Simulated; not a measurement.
**Optical spectrum of TiSe2, level by level**

How far do the settings move the optical read-outs of TiSe2?

Main program and level: unnamed code; DFT, PBE, plane-wave PAW, default files, scalar-relativistic, independent-particle optical response without local fields.

Most raw output is cut from this account.

## 1. The starting structure

The cell holds 3 atoms: 2 Se and 1 Ti. Cell: a = 3.536 Å, b = 3.536 Å, c = 29.929 Å, α = 90.0°, β = 90.0°, γ = 120.0°. It derives from TiSe2. One layer cut from layered TiSe2. Vacuum lies along c. The height across the vacuum is the one that the program set for its solve, not the one typed.

## 2. Relaxation

The structure was built or cut out here, so it is relaxed before any spectrum is computed.

This step: DFT, PBE, plane-wave PAW, default files, scalar-relativistic, relaxation.

Contents of input.yaml:

```yaml
crystal:
  lattice:
    - [3.536, 0.0, 0.0]
    - [-1.768, 3.06226583, 0.0]
    - [0.0, 0.0, 19.0644416]
  atoms:
    - { symbol: Se, position: [0.0, 0.0, 0.58037061] }
    - { symbol: Se, position: [0.66666667, 0.33333333, 0.41962939] }
    - { symbol: Ti, position: [0.33333333, 0.66666667, 0.5] }
  periodic: [true, true, false]
kpoints:
  mp_grid: { grid: [9, 9, 1] }
scf:
  occupations: { method: fermi_dirac, width: 0.05 }
hamiltonian:
  xc: pbe
  pseudopotentials: { kind: paw }
output:
  forces: true
  stress: true
relax:
  f_tol: 0.02
  max_steps: 50
  cell: {}
```

Started as:

```sh
$ dft run input.yaml --threads 4 --pin off --max-ram 8192MiB --backend cpu --events-out ev --progress --plain --runs-dir out
```

Wall time 8.3 s (4 threads of AMD EPYC 9R45, shared host); peak memory 0.72 GiB.

With the open boundary the program solves in a cell lengthened to 29.9 Å along the normal; volumes below are of that cell.

Step by step:

```
step  energy less that of the first step (eV)  largest force component (eV/Å)  volume (Å³)
   1                                   0.0000                          0.1820       324.08
   2                                  -0.0010                          0.1433       323.72
   3                                  -0.0032                          0.0020       324.65
  4*                                  -0.0032                          0.0019       324.65
```

Relaxation steps marked * repeat the geometry before them on a plane-wave basis chosen anew for their cell, so energy and pressure can jump there.

Forces are held to the 12 operations that the run works with; a distortion that breaks them can't arise in this run.

```
cell as run  before  after  change
      a (Å)   3.536  3.539  +0.1 %
      b (Å)   3.536  3.539  +0.1 %
```

The atoms that moved most (Å, along periodic axes as changes of fractional coordinates times the final cell, across vacuum about the mean position):

```
atom     dx     dy      dz  length
 Se2  0.000  0.000  -0.016   0.016
 Se1  0.000  0.000   0.016   0.016
```

The relaxed structure:

```cif
data_structure
_symmetry_space_group_name_H-M 'P 1'
_symmetry_Int_Tables_number 1
_cell_length_a 3.5391
_cell_length_b 3.5391
_cell_length_c 29.9289
_cell_angle_alpha 90.000
_cell_angle_beta 90.000
_cell_angle_gamma 120.000
_cell_volume 324.65
loop_
_atom_site_label
_atom_site_type_symbol
_atom_site_fract_x
_atom_site_fract_y
_atom_site_fract_z
_atom_site_occupancy
Se1 Se 0.00000 0.00000 0.37023 1
Se2 Se 0.66667 0.33333 0.26677 1
Ti3 Ti 0.33333 0.66667 0.31850 1
```

The relaxation ends with a largest force component of 0.0019 eV/Å.

## 3. Spectrum

The spectrum is a sum over vertical transitions between filled and empty bands at the fixed density, so many empty bands are needed.

This step: DFT, PBE, plane-wave PAW, default files, scalar-relativistic, independent-particle optical response without local fields.

Contents of input.yaml:

```yaml
crystal:
  lattice:
    - [3.5391385482, 0.0, 0.0]
    - [-1.7695692741, 3.0649838902, 0.0]
    - [0.0, 0.0, 18.1]
  atoms:
    - { symbol: Se, position: [0.0, 0.0, 0.5855362631] }
    - { symbol: Se, position: [0.6666666667, 0.3333333333, 0.4144637369] }
    - { symbol: Ti, position: [0.3333333333, 0.6666666667, 0.5] }
kpoints:
  mp_grid: { grid: [11, 11, 1] }
scf:
  occupations: { method: fermi_dirac, width: 0.1 }
hamiltonian:
  xc: pbe
  pseudopotentials: { kind: paw }
output:
  optics:
    e_range: [0, 15]
    de: 0.05
    sigma: 0.1
    drude_damping: 0.03
    nscf_kmesh: { grid: [21, 21, 1] }
    bands: { spectra_wanted_up_to: 15 }
```

Wall time 28 s (4 threads); peak memory 1.7 GiB.

Numbers from this step:

| Item | Value |
| --- | --- |
| strongest absorbance peak | 1.172 eV |
| peak absorbance | 18.46 % |
| bands summed | 73 |
| spectra valid up to | 21.87 eV |
| program's estimate of the k-sum error in Im epsilon | 0.34 % |
| electrons in the f-sum | 19.68 |

The absorbance of the free sheet, E ∥ x or y has structure finer than the step of the table below, so its rows give means over 0.5 eV, whole bins alone (the curve runs from 0.3 to 15 eV). Peaks (eV: height): 1.15: 18.2, 3.60: 17.6, 4.70: 13.3, 5.30: 10.1, 7.45: 8.49, 9.50: 15.8, 11.85: 10.8.

The absorbance of the free sheet, E ∥ x or y by photon energy; means over each step:

photon energy (eV), absorbance of the free sheet, E ∥ x or y (%) and a bar from the least value:
```
      1.0       10.3 ####################
      1.5        7.2 ###########
      2.0        3.1 #
      2.5        5.5 #######
      3.0        6.2 #########
      3.5       14.0 #############################
      4.0       12.0 ########################
      4.5       12.2 #########################
      5.0        9.3 #################
      5.5        7.0 ###########
      6.0        4.2 ####
      6.5        2.9 
      7.0        4.2 ####
      7.5        7.6 ############
      8.0        8.5 ###############
      8.5        9.8 ##################
      9.0       12.1 ########################
      9.5       14.2 ##############################
     10.0       13.0 ###########################
     10.5       10.9 #####################
     11.0        9.8 ##################
     11.5        8.4 ###############
     12.0       10.1 ###################
     12.5        6.8 ##########
     13.0        6.6 ##########
     13.5        7.0 ###########
     14.0        6.1 #########
     14.5        5.4 #######
```

## 4. Spin-orbit coupling

Does spin-orbit coupling matter here? It needs spinor wave functions, so it costs several times more.

This step: DFT, PBE, plane-wave PAW, default files, with spin-orbit coupling, independent-particle optical response without local fields.

Changes to input.yaml since step 3:

```diff
@@ -15,3 +15,6 @@
   xc: pbe
-  pseudopotentials: { kind: paw }
+  pseudopotentials: { kind: paw_fr }
+magnetization:
+  noncollinear: true
+  spin_orbit: true
 output:
```

Run time: 13 min. Hardware: 4 threads; peak memory 3.4 GiB; 15 min of CPU time.

Read-outs, printed or worked out from the files:

- strongest absorbance peak: 1.141 eV
- peak absorbance: 17.93 %
- bands summed: 144
- spectra valid up to: 21.58 eV
- program's estimate of the k-sum error in Im epsilon: 0.1 %
- electrons in the f-sum: 19.61

The absorbance of the free sheet has structure finer than the step of the table below, so its rows give means over 0.25 eV, whole bins alone (the curve runs from 0.3 to 15 eV). Peaks (eV: height): base run 1.150: 18.2, 3.600: 17.6, 4.700: 13.3, 5.300: 10.1, 7.450: 8.49, 9.500: 15.8, 11.850: 10.8; spin-orbit coupling 1.150: 17.9, 3.600: 17.7, 4.650: 13.1, 5.300: 9.81, 7.450: 8.44, 9.500: 15.7, 11.900: 10.8.

The runs together. The absorbance of the free sheet by photon energy; means over each step:

```
photon energy (eV)  base run (%)  spin-orbit coupling (%)
              0.50          1.75                     2.03
              0.75          3.70                     3.83
              1.00          9.71                     10.7
              1.25          14.7                     13.1
              1.50          6.32                     6.39
              1.75          3.76                     4.12
              2.00          2.98                     3.30
              2.25          3.49                     3.69
              2.50          6.12                     6.08
              2.75          5.67                     5.61
              3.00          5.51                     5.74
              3.25          8.82                     9.20
              3.50          15.3                     14.7
              3.75          14.8                     14.5
              4.00          11.4                     11.4
              4.25          11.7                     11.5
              4.50          12.0                     12.4
              4.75          12.1                     11.5
              5.00          8.69                     8.95
              5.25          9.11                     8.97
              5.50          6.64                     6.87
              5.75          4.72                     4.89
              6.00          3.89                     3.77
              6.25          4.29                     4.26
              6.50          2.43                     2.56
              6.75          2.90                     3.01
              7.00          4.12                     4.15
              7.25          6.60                     6.44
              7.50          8.07                     8.13
              7.75          6.46                     6.52
              8.00          8.98                     9.10
              8.25          9.55                     9.32
              8.50          9.54                     9.67
              8.75          11.1                     11.1
              9.00          12.3                     12.2
              9.25          12.4                     12.5
              9.50          15.2                     15.1
              9.75          13.4                     13.3
             10.00          12.7                     12.8
             10.25          13.0                     12.8
             10.50          10.7                     10.6
             10.75          9.83                     9.96
             11.00          9.84                     9.78
             11.25          9.51                     9.41
             11.50          8.02                     8.17
             11.75          9.36                     9.31
             12.00          10.3                     10.3
             12.25          8.42                     8.43
             12.50          6.61                     6.67
             12.75          6.33                     6.42
             13.00          6.71                     6.63
             13.25          6.60                     6.68
             13.50          7.10                     7.12
             13.75          7.45                     7.45
             14.00          6.03                     6.03
             14.25          4.89                     4.97
             14.50          5.62                     5.58
             14.75          5.02                     5.05
```

The strongest peak goes from 1.17 to 1.14 eV, at 28 times the base run's time.

## 5. Outcome

```
strongest absorbance peak : 1.17 eV
peak absorbance           : 18.5 %
```

In the base run the highest peak of the absorbance, the carriers’ rise at the lowest energies apart, is 18.5 % of normally incident light, at 1.17 eV (E ∥ x, up to 15 eV). The carriers' damping of 0.03 eV is typed, not computed; it shapes the response at the lowest energies. The run has no spin polarisation; magnetic order or correlation, untested here, could change the spectrum. In the base run the cell is 18.1 Å high, and the in-plane polarisability is (ε − 1) times that height over 4π; a run in another cell uses its own height. The Fermi-Dirac width of 0.1 eV acts as an electron temperature of 1200 K in the carriers' term.

[Logs are printed without paths, hosts, clocks, repeated set-up lines and the standing remarks that a program may print on its own settings, such as how far it seeks lower states.]

[Hosts, paths, dates, database ids (printed as entryN), source tags and the programs' standing remarks are cut or masked in the printed files.]
